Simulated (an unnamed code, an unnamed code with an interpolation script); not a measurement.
An input for the unnamed code (P2Ru (Pnnm)):

```yaml
crystal:
  lattice:
    - [5.1169, 0.0, 0.0]
    - [0.0, 5.8915, 0.0]
    - [0.0, 0.0, 2.8709]
  atoms:
    - { symbol: P, position: [0.1617, 0.3727, 0.0] }
    - { symbol: P, position: [0.8383, 0.6273, 0.0] }
    - { symbol: P, position: [0.6617, 0.1273, 0.5] }
    - { symbol: P, position: [0.3383, 0.8727, 0.5] }
    - { symbol: Ru, position: [0.0, 0.0, 0.0] }
    - { symbol: Ru, position: [0.5, 0.5, 0.5] }
kpoints:
  mp_grid: { grid: [4, 4, 6] }
hamiltonian:
  xc: lda
  pseudopotentials: { kind: paw, paw: { folder: soft_1 }, xc_functional: pbe }
scf:
  occupations: { method: fixed }
  n_extra_bands: 46
output:
  wannier:
    kmesh: [8, 8, 12]
    projections: [{ species: P, l: p, shell: 3 }, { species: Ru, l: d, shell: 4 }]
    minimise: true
    write_hr: true
    seedname: w
    conv_tol: 1.0e-06
    max_iter: 20000
    stability_check: false
    disentanglement:
      window: [6.63, 21.54]
      frozen_window: [6.63, 17.04]
      conv_tol: 1.0e-08
```

```sh
dft run input.yaml --threads 8 --pin off --max-ram 18432MiB --backend cpu --events-out ev --progress --plain --runs-dir out
```

Question: Estimate wall time and host memory on 8 threads of AMD EPYC 7B13 (Zen 3), shared host.

It took 85 s; on shared hardware allow 42 s to 2.8 min. Peak host memory was 2.1 GiB.

[Paths, hosts, dates, memory and timing lines, banners, echoed tables and standing remarks are left out of the program output.]

[Logs are printed without paths, hosts, clocks, repeated set-up lines and the standing remarks that a program may print on its own settings, such as how far it seeks lower states.]

[Runs of the session that timed out or met a known fault of the program may be left out.]

[Hosts, paths, dates, database ids (printed as entryN), source tags and the programs' standing remarks are cut or masked in the printed files.]
